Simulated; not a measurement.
# Angle-resolved view of monolayer H-WS2, part 2 of 4

Aim: the bands that angle-resolved photoemission would see on monolayer H-WS2, and the vacuum level.

From the literature, measured:
- Spin–orbit splitting, valence band splitting at K: 0.42 eV (k-resolved PEEM (microARPES), EDC fits; transferred single layer on hBN flake, annealed in UHV). “Imaging microscopic electronic contrasts at the interface of single-layer WS2 with oxide and boron nitride substrates”, 2019, arxiv:1903.10400.
- Band energy, valence band maximum at K above the local valence band maximum at Gamma: 0.2 eV (k-resolved PEEM (microARPES), EDC fits; transferred single layer; same offset found on SiO2, TiO2 and hBN; one value quoted for all three substrates (hBN, SiO2, TiO2); bands strongly broadened on the oxides). “Imaging microscopic electronic contrasts at the interface of single-layer WS2 with oxide and boron nitride substrates”, 2019, arxiv:1903.10400.
- Band energy, valence band maximum at K, energy below the Fermi level: 1.48 eV (nano-ARPES; as-grown CVD monolayer on epitaxial graphene/SiC; 6 K; Relative to the Fermi level, which is set by native gating from the graphene/SiC substrate). Quoted in “Graphene-driven correlated electronic states in one dimensional defects within WS2”, 2023, arxiv:2301.02721.

DFT, PBEsol, plane-wave PAW, default files, scalar-relativistic (the session's first sound run).

So far, gap on the k-mesh (eV): step 3 (relaxation) 1.99.

## Step 4: Layer-resolved bands, DOS and potential

The main run: bands along the zone's path, the projected DOS and the planar potential.

Input file input.yaml:

```yaml
crystal:
  lattice:
    - [3.1237147647, 0.0, 0.0]
    - [-1.5618573823, 2.7052163404, 0.0]
    - [0.0, 0.0, 18.1181716282]
  atoms:
    - { symbol: S, position: [0.3333333333, 0.6666666667, 0.5867940877] }
    - { symbol: W, position: [0.6666666667, 0.3333333333, 0.5] }
    - { symbol: S, position: [0.3333333333, 0.6666666667, 0.4132059123] }
kpoints:
  mp_grid: { grid: [12, 12, 1] }
scf:
  occupations: { method: fermi_dirac, width: 0.02 }
  n_extra_bands: 8
hamiltonian:
  xc: pbesol
  pseudopotentials: { kind: paw }
output:
  forces: true
  write_potential: true
  volumetric_format: []
  efg: { contact_densities: true }
  dos:
    projected: true
    de: 0.05
    e_range: [-30, 12]
    method: { smearing: { sigma: 0.12, scheme: gaussian } }
  eigenstates:
    kpoints:
      - [0.33333333, 0.33333333, 0.0]
      - [0.31666667, 0.31666667, 0.0]
      - [0.3, 0.3, 0.0]
      - [0.28333333, 0.28333333, 0.0]
      - [0.26666667, 0.26666667, 0.0]
      - [0.25, 0.25, 0.0]
      # [... 40 more points ...]
      - [0.36666667, 0.26666667, 0.0]
      - [0.35, 0.3, 0.0]
    e_range: [-8.0, 6.0]
    unfold:
      supercell_matrix: [[1, 0, 0], [0, 1, 0], [0, 0, 1]]
      layers:
        axis: 3
        edges: [0.193176, 0.43546, 0.456971, 0.543029, 0.56454, 0.806824]
```

The run is started by

```sh
$ dft run input.yaml --threads 2 --pin off --max-ram 4096MiB --backend cpu --events-out ev --progress --plain --runs-dir out
```

Numbers of over 12 decimals in the logs are rounded to 6 here.

The program printed:

```text
[...]
W: output.efg is read without spin–orbit coupling, which moves field gradients at and beside such atoms by some per cent and up to a factor of two; PAW files take it under magnetization.noncollinear and magnetization.spin_orbit
[...]
Crystal: 3 atoms, lattice volume = 153.104 Å³
Basis set: ecut = 420 eV, 2989 PW (Γ), exchange–correlation on 48×48×250 points (8 copies of the dense FFT grid, shifted against one another)
Bands: 21, of which v1, the nominal top of the filled ones, is band 13 counted from 1 (12 counted from 0)
Symmetry: 12 space group operations
[...]
k-points: 19 of 144 (time reversal used)
[...]
SCF iter   1: F=—  HF=-12029.060831 eV  |F-HF|=—  |Δ(HF+E_count)|=         —  Δρ=5.70e-3  dr2=1.17e-1  ethr=1.77e-3  ⟨swp⟩=9.3  Hψ=2832  notcnv=0
[...]
SCF iter   8: F=-12029.049593 eV  HF=-12029.049593 eV  |F-HF|=1.63e-9  |Δ(HF+E_count)|=   1.00e-8  Δρ=4.64e-7  dr2=2.80e-10  ethr=1.92e-10  ⟨swp⟩=11.3  Hψ=2992  notcnv=0
SCF 1 converged in 8 iterations: F = -12029.049593 eV  dr2 = 2.80e-10
[...]
NSCF: frozen V_eff on 48 k-points
[...]
SCF converged after 8 iterations
an eigenvalue changed by more than its tolerance at an iteration that met the thresholds in force, so the SCF went on 1 time: the last check found none over its tolerance
Free energy (F): -12029.049593 eV
[...]
Internal energy: -12029.049593 eV  (E = F + TS)
E sigma→0 (E₀):  -12029.049593 eV
Fermi energy:    1.073011 eV
[...]
--- Forces (eV/Å), atoms counted from 1 ---
  atom   1  S     -0.00000000    -0.00000000     0.04936994
  atom   2  W      0.00000000    -0.00000000     0.00000000
  atom   3  S     -0.00000000    -0.00000000    -0.04936994
  max |Σ_I F_I| component: 3.01e-17 eV/Å
--- PAW observables at the nuclei: V_zz in 10²¹ V/m², potentials from the cell's mean, atoms counted from 1 ---
  atom   1  S  V_zz =    -4.761409   η = 0.0000   by run symmetry: allowed
            electrostatic potential = -1625.930730 V   contact ρ = 19703.228972 e/Å³
  atom   2  W  V_zz =   -16.784848   η = 0.0000   by run symmetry: allowed
            electrostatic potential = -14793.637568 V   contact ρ = 8810863.973278 e/Å³
  atom   3  S  V_zz =    -4.761409   η = 0.0000   by run symmetry: allowed
            electrostatic potential = -1625.930730 V   contact ρ = 19703.228972 e/Å³
--- Band table (eV; the first three rows and the last of 19) ---
  k-point 0: bands = [... 9 lower, -2.1751, -1.4295, -1.4295, -0.1245, 3.1349, 3.1349, 3.2938, 3.2938, ... 4 higher]
  k-point 1: bands = [... 9 lower, -2.5406, -1.6245, -1.2820, -0.1648, 2.9622, 3.0205, 3.1803, 3.3621, ... 4 higher]
  k-point 2: bands = [... 9 lower, -2.2711, -2.0758, -1.3155, -0.3903, 2.4663, 2.9386, 3.0210, 3.8758, ... 4 higher]
  k-point 18: bands = [... 9 lower, -3.8208, -3.2703, -2.3670, 0.0895, 2.1253, 3.3426, 4.2905, 5.9711, ... 4 higher]
```

Run time: 11 s. Hardware: 2 threads of Arm Neoverse V2, shared host; peak memory 0.43 GiB.

Numbers from this step:

* free energy: -12029.0496 eV
* zero of energy: valence-band maximum
* share of occupied states in no projected shell: 0.0132 of the occupied states in the window

A(k,E), total over k along the path and E. Zero: valence-band maximum.

Ten even steps from '_' (0.04 eV⁻¹) to '@' (4.29 eV⁻¹), each cell a mean:
```
____....__::++####%%@@##**##@@@@##==--==##++::..::----..____
..::------....::====..______..--====++==..____________--::..
--..____..------..________________..____________________..--
____________________________________________________________
____________________________________________________________
____________________________________________________________
::..____________________________________________________..::
..::--..________..--------------::________________..----::..
____..------------..____________::--..______..::----..______
________..::======----::::::----::..--==**####++::__________
______..----....__..--**##**++::--==**++--..____::..________
__..--::____----::==::::--::..--++==----==--------++--::..__
--::..__..--....==++**++==++**==--==::______......::--::----
______..--____::::--++******++==..__::--::..________::..__..
====++==....--------::______::----..____::------------**++==
====++==--------::::__________..----..____________......--==
..------==++----::______________..--==--::::::::::--------..
--..____::==--..____________________--++++::::::::....__..--
..____::::....__________________________..--------..______..
==++**==--------::______________..----::______....----==++==
----::::..______::--..______..--::____..--..________::==----
____________________::--------..__________----------::______
```
Columns: k along the path (Å⁻¹) from 0 to 3.17; rows upwards: E (eV) from -6.72 to 3.00.

A(k,E), top over k along the path and E. Zero: valence-band maximum.

Ten even steps from '0' (0.01 eV⁻¹) to '9' (1.15 eV⁻¹), each cell a mean:
```
000001356897679864223200000000
001221014410001344430000000000
000002331000000001000000000000
000000000000000000000000000000
000000000000000000000000000000
000000000000000000000000000000
100000000000000000000000000001
011000001233333210000000001110
000122222100000022000012320000
000002454432123321234666200000
000244210135554235653100310000
024310232311321233245443474310
431013113344344223200111124234
100130022333233300132000002211
656521333210001231001233334766
445443331100000023100000011144
234344321000000012442222223331
310024310000000000255222211013
100220100000000000001444310001
556432221000000012220011234455
332210001210001220012100002533
000000000023332000000333332000
```
Columns: k along the path (Å⁻¹) from 0 to 3.17; rows upwards: E (eV) from -6.72 to 3.00.

A(k,E), middle over k along the path and E. Zero: valence-band maximum.

Ten even steps from '_' (0.02 eV⁻¹) to '@' (1.94 eV⁻¹), each cell a mean:
```
____......::**%%####%%++==++######====**@@@@++----++**::____
..==++==--....::----..________::--==++++::__________..++==..
++::____..------..________________..____________________::++
____________________________________________________________
____________________________________________________________
____________________________________________________________
==::____________________________________________________::==
::==++..________..--------------..________________..--++==::
____..======--==::______________::--..______..::----..______
__________..::..................__..--++++**==--..__________
________....________::++++++--......----::..____..__________
____....____::--::--::........--++==::............::....____
::..______::..__==++**++====**++----..____________........::
________..____::..::++%%%%%%++--____..::::__________..______
__..::::....::::::----______::==::______..::::::::::..::..__
----::::::::::..::::__________..--::..__________________::--
..::::::----::--::______________..--::::::::::::::::----::..
..______..::--..____________________::--::..::::::..____....
______....__..____________________________........__________
..::--::::------::______________..----::__________....::::..
::......________::--..______..----____..::__________..::::::
____________________::--==----..__________..::........______
```
Columns: k along the path (Å⁻¹) from 0 to 3.17; rows upwards: E (eV) from -6.72 to 3.00.

Peaks of A(k,E) at the labelled points: for each region the eleven nearest the zero at most, each over 6 % of that point's highest, and the highest may be left out; weight and spread sum the levels within three half widths or 0.3 eV, so near peaks share levels. Peaks of the spectral function, the first 40 of 55 rows:

```csv
point,weight on,E (eV),A (1/eV),weight near the peak,rms spread of levels (eV)
K,total,-6,3.333,1,0
K,total,-5.54,3.381,1,0
K,total,-4.66,3.325,1,0
K,total,-3.92,3.367,1,0
K,total,-3.36,3.355,1,0
K,total,-2.46,3.258,1,0
K,total,0,3.207,1,0
K,total,2.04,3.209,1,0
K,top,-6,0.829,0.245,0
K,top,-5.54,1.058,0.317,0
K,top,-4.66,0.928,0.279,0
K,top,-3.92,0.898,0.262,0
K,top,-3.36,1.309,0.397,0
K,top,-2.46,0.979,0.3,0
K,top,0,0.366,0.113,0
K,top,2.04,0.14,0.041,0
K,middle,-6,0.901,0.276,0
K,middle,-5.54,0.473,0.131,0
K,middle,-4.66,0.865,0.26,0
K,middle,-3.92,1.301,0.4,0
K,middle,-3.36,0.257,0.061,0
K,middle,-2.46,0.859,0.264,0
K,middle,0,2.285,0.715,0
K,middle,2.04,2.437,0.763,0
Γ,total,-6.58,3.182,1,0
Γ,total,-2.82,6.491,2,0
Γ,total,-2.26,3.485,1,0
Γ,total,-1.52,6.484,2,0
Γ,total,-0.22,3.251,1,0
Γ,top,-6.58,0.72,0.226,0
Γ,top,-2.82,0.791,0.236,0
Γ,top,-2.26,1.053,0.317,0
Γ,top,-1.52,1.301,0.4,0
Γ,top,-0.22,0.699,0.215,0
Γ,middle,-6.58,1.532,0.482,0
Γ,middle,-2.82,3.965,1.24,0
Γ,middle,-2.28,0.672,0.159,0
Γ,middle,-1.52,2.458,0.76,0
Γ,middle,-0.22,1.201,0.369,0
M,total,-5.38,3.235,1,0
```

The DOS has structure finer than the step of the table below, so its rows give means over 1 eV, whole bins alone (the curve runs from -16.7 to 6.16 eV). Peaks (eV: height): total -12.4: 4.30, -4.4: 4.85, -3.6: 4.28, 3.0: 4.76; S 3p -4.4: 2.74, -3.6: 2.85, -2.0: 3.04, -1.3: 2.02; W 5d -4.4: 1.37, -0.9: 1.56, 3.0: 2.91, 3.4: 2.26; S 3s -12.4: 3.36, -4.4: 0.431; W 6s -14.5: 0.218, -14.1: 0.230, -13.6: 0.215, 5.6: 0.365.

* holds the states left over by the projection beside any projected weight of its own. DOS against E, zero at the valence-band maximum; means over each step; values in states/eV/cell:

```csv
E (eV),total,S 3p,W 5d,S 3s,W 6s,W 6p*
-16,0,0,0,0,0,0
-15,0.207,0.00726,0.00106,0.118,0.0801,6.4e-4
-14,0.529,0.0305,0.0138,0.338,0.141,0.00479
-13,2.26,0.0815,0.254,1.81,0.0931,0.0239
-12,1.000,0.0170,0.188,0.783,0.00538,0.00550
-11,0,0,0,0,0,0
-10,0,0,0,0,0,0
-9,0,0,0,0,0,0
-8,0,0,0,0,0,0
-7,0.224,0.138,0.0462,0.0129,0.0226,0.00415
-6,2.07,1.20,0.639,0.0744,0.118,0.0376
-5,1.62,1.01,0.421,0.102,0.0459,0.0330
-4,2.61,1.60,0.747,0.148,0.0587,0.0538
-3,2.03,1.22,0.727,0.0243,0.00859,0.0436
-2,2.78,2.00,0.634,0.0826,0.00904,0.0597
-1,2.16,1.07,0.978,0.0293,0.0224,0.0613
0,0.515,0.149,0.342,0.00624,0.00460,0.0137
1,0,0,0,0,0,0
2,1.09,0.399,0.597,0.0121,0.0205,0.0600
3,3.58,1.11,2.16,0.0755,0.0441,0.190
4,1.90,0.629,1.02,0.0689,0.0203,0.169
5,1.46,0.546,0.595,0.0692,0.0539,0.197
```

This run's widths, added to any smearing of the DOS itself: Gaussian 0.3 eV, Lorentzian 0.1 eV plus 0.08 an eV of depth. Intensity against binding energy, zero at the valence-band maximum; values in % of the maximum within 13 eV:

```csv
binding energy (eV),40.8 eV,400 eV,1486.7 eV,5414.7 eV
-1,1.91,1.85,2.20,2.10
0,22.7,11.6,22.5,22.7
1,85.1,58.3,87.5,85.2
2,67.4,98.3,82.1,69.0
3,55.9,56.2,61.7,56.1
4,51.2,61.5,61.4,56.1
5,37.7,47.8,46.1,42.1
6,45.0,50.9,53.2,50.3
7,9.10,12.1,11.8,11.3
8,2.98,4.35,4.48,4.48
9,2.21,3.83,4.07,4.27
10,2.65,5.34,5.79,6.26
11,5.28,11.5,12.6,13.8
12,20.9,45.7,51.0,56.0
13,29.0,71.4,77.1,85.6
14,10.3,29.6,31.0,35.8
15,4.20,12.7,13.2,15.7
16,1.79,4.86,5.13,5.94
```

Maxima picked by a test of local sharpness, so broad peaks and shoulders can be missing; peaks within 0.45 eV of a curve's cut are left out. Valence peaks, by row:

```csv
photon energy (eV),binding energy (eV),height (% of the maximum within 13 eV),main shell,its share (%)
40.8,12.62,34.95,S 3s,51.06
40.8,5.716,51.94,W 5d,88.06
40.8,4.416,63.42,W 5d,84.84
40.8,3.516,72.24,W 5d,87.88
40.8,2.116,71.22,W 5d,84.35
40.8,0.7665,100,W 5d,95.5
400,12.67,80.33,S 3s,92.26
400,5.716,56.77,S 3p,72.73
400,4.416,79.18,S 3p,68.67
400,3.566,81.43,S 3p,76.55
400,2.066,100,S 3p,80.5
1487,12.67,88.26,S 3s,81.16
1487,5.716,60.23,W 5d,69.35
1487,4.416,79.09,W 5d,62.12
1487,3.516,82.19,W 5d,70.54
1487,2.116,85.63,W 5d,64.06
1487,0.8165,100,W 5d,86.95
5415,12.67,97.32,S 3s,80.82
5415,5.716,56.33,W 5d,79.18
5415,4.416,74,W 5d,70.91
5415,3.516,73.36,W 5d,84.4
5415,2.116,72.95,W 5d,80.3
5415,0.7665,100,W 5d,93.13
```

From the valence-band maximum. Table of planar mean, electrostatic potential by z:

```csv
z (Å),"planar mean, electrostatic potential (eV)"
0,5.71
1,5.71
2,5.71
3,5.71
4,5.71
5,5.69
6,5.23
7,-4.16
8,-7.36
9,-18.0
10,-6.85
11,-5.95
12,5.01
13,5.68
14,5.71
15,5.71
16,5.71
17,5.71
```

The intensity has structure finer than the step of the table below, so its rows give means over 1 eV, whole bins alone (the curve runs from -16.7 to 1.46 eV). Peaks (eV: height): S K-beta -2.0: 99.8; S K-beta, E along x -3.4: 87.3; S K-beta, E along y -3.4: 87.3; S K-beta, E along z -4.3: 91.9, -1.9: 130; S L2,3 -12.6: 99.8, -4.4: 15.3.

Shapes are the site's partial DOS without matrix elements, which overweights lines from ligand s bands. Table of intensity by emission energy less the core level's binding energy, zero at the valence-band maximum; means over each step; values in % of the unpolarised maximum:

```csv
emission energy less the core level's binding energy (eV),S K-beta,"S K-beta, E along x","S K-beta, E along y","S K-beta, E along z","S L2,3",W L-beta5
-16,0.814,0.764,0.764,0.914,5.99,11.1
-15,1.34,1.23,1.23,1.58,15.8,14.2
-14,2.27,2.12,2.12,2.57,38.6,17.9
-13,3.17,2.98,2.98,3.53,85.9,21.4
-12,2.61,2.44,2.44,2.96,59.7,23.5
-11,2.09,2.06,2.06,2.14,14.9,24.7
-10,2.48,2.54,2.54,2.35,5.75,27.1
-9,3.70,3.89,3.89,3.32,3.16,32.2
-8,7.08,7.66,7.66,5.90,2.21,41.3
-7,20.7,23.2,23.2,15.8,3.01,54.4
-6,50.4,56.1,56.1,39.1,5.86,69.9
-5,64.2,64.2,64.2,64.2,9.20,84.1
-4,78.5,75.5,75.5,84.6,10.4,94.5
-3,80.0,81.5,81.5,76.9,4.16,99.4
-2,94.5,81.4,81.4,121,6.18,98.0
-1,62.4,54.0,54.0,79.2,3.08,89.3
0,20.8,18.1,18.1,26.2,1.06,72.7
```

Sums over each group's atoms; left-over states aren't shared out by site. Site centres, by row:

```csv
group,element,shell,occupied states,centre of occupied part (eV),centre up to the window's top (eV)
layer 1,S,3s,1.763,-11.71,-10.58
layer 1,S,3p,4.263,-3.537,-1.793
layer 2,W,6s,0.6096,-9.556,-4.571
layer 2,W,5d,4.991,-3.889,-0.4288
layer 3,S,3s,1.763,-11.71,-10.58
layer 3,S,3p,4.263,-3.537,-1.793
```

Window up to 6.2 eV. Shell moments, by row:

```csv
element,shell,occupied states an atom,centre of occupied part (eV),rms width of occupied part (eV),centre up to the window's top (eV),rms width up to the window's top (eV)
S,3s,1.763,-11.71,3.168,-10.58,5.106
S,3p,4.263,-3.537,2.078,-1.793,3.583
W,6s,0.6096,-9.556,4.706,-4.571,7.921
W,6p*,0.3417,-4.08,3.449,2.987,4.157
W,5d,4.991,-3.889,3.303,-0.4288,4.41
```

The spectra weight each projected shell by its atomic cross section (Dirac–Hartree–Slater) and angular factor, for linear light with the analyser at 30° from the polarisation. Broadening, on top of any smearing of the DOS itself: a Gaussian of 0.3 eV and a Lorentzian of 0.1 eV plus 0.08 times the binding energy (full widths), Fermi edge at 300 K. Each atom is damped by exp[−depth/(λ cos θ)], θ = 0° from the normal, λ from the universal curve. Curves are cut 10 eV under the photon energy, above any shell that the free atom's threshold puts out of reach, or at the lower edge of the window: 16.8 eV at 40.8 eV, 16.8 eV at 400 eV, 16.8 eV at 1486.7 eV and 16.8 eV at 5414.7 eV. A star in tables and legends marks shells that hold the states left over by the projection (1.3 % of the filled ones), a stand-in for orbitals that the files don't project on. Dipole terms alone, which is rough above 3 keV; no background, satellites or final-state effects.

Share of each shell in the spectrum's area (%), by photon energy:

```csv
shell,40.8 eV,400 eV,1486.7 eV,5414.7 eV
S 3s,10.7,34.1,30.8,34.3
S 3p,8.0,51.1,14.7,4.0
W 6s,0.1,0.7,1.3,3.5
W 5d,81.0,13.9,53.0,57.5
```

(Part 2 of 4 ends here.)

[Logs are printed without paths, hosts, clocks, repeated set-up lines and the standing remarks that a program may print on its own settings, such as how far it seeks lower states.]

[Hosts, paths, dates, database ids (printed as entryN), source tags and the programs' standing remarks are cut or masked in the printed files.]

[Maps of the electrostatic potential energy from the program leave out the sawtooth potential of an applied field or a dipole correction, so their vacuum need not be flat; work functions include it.]
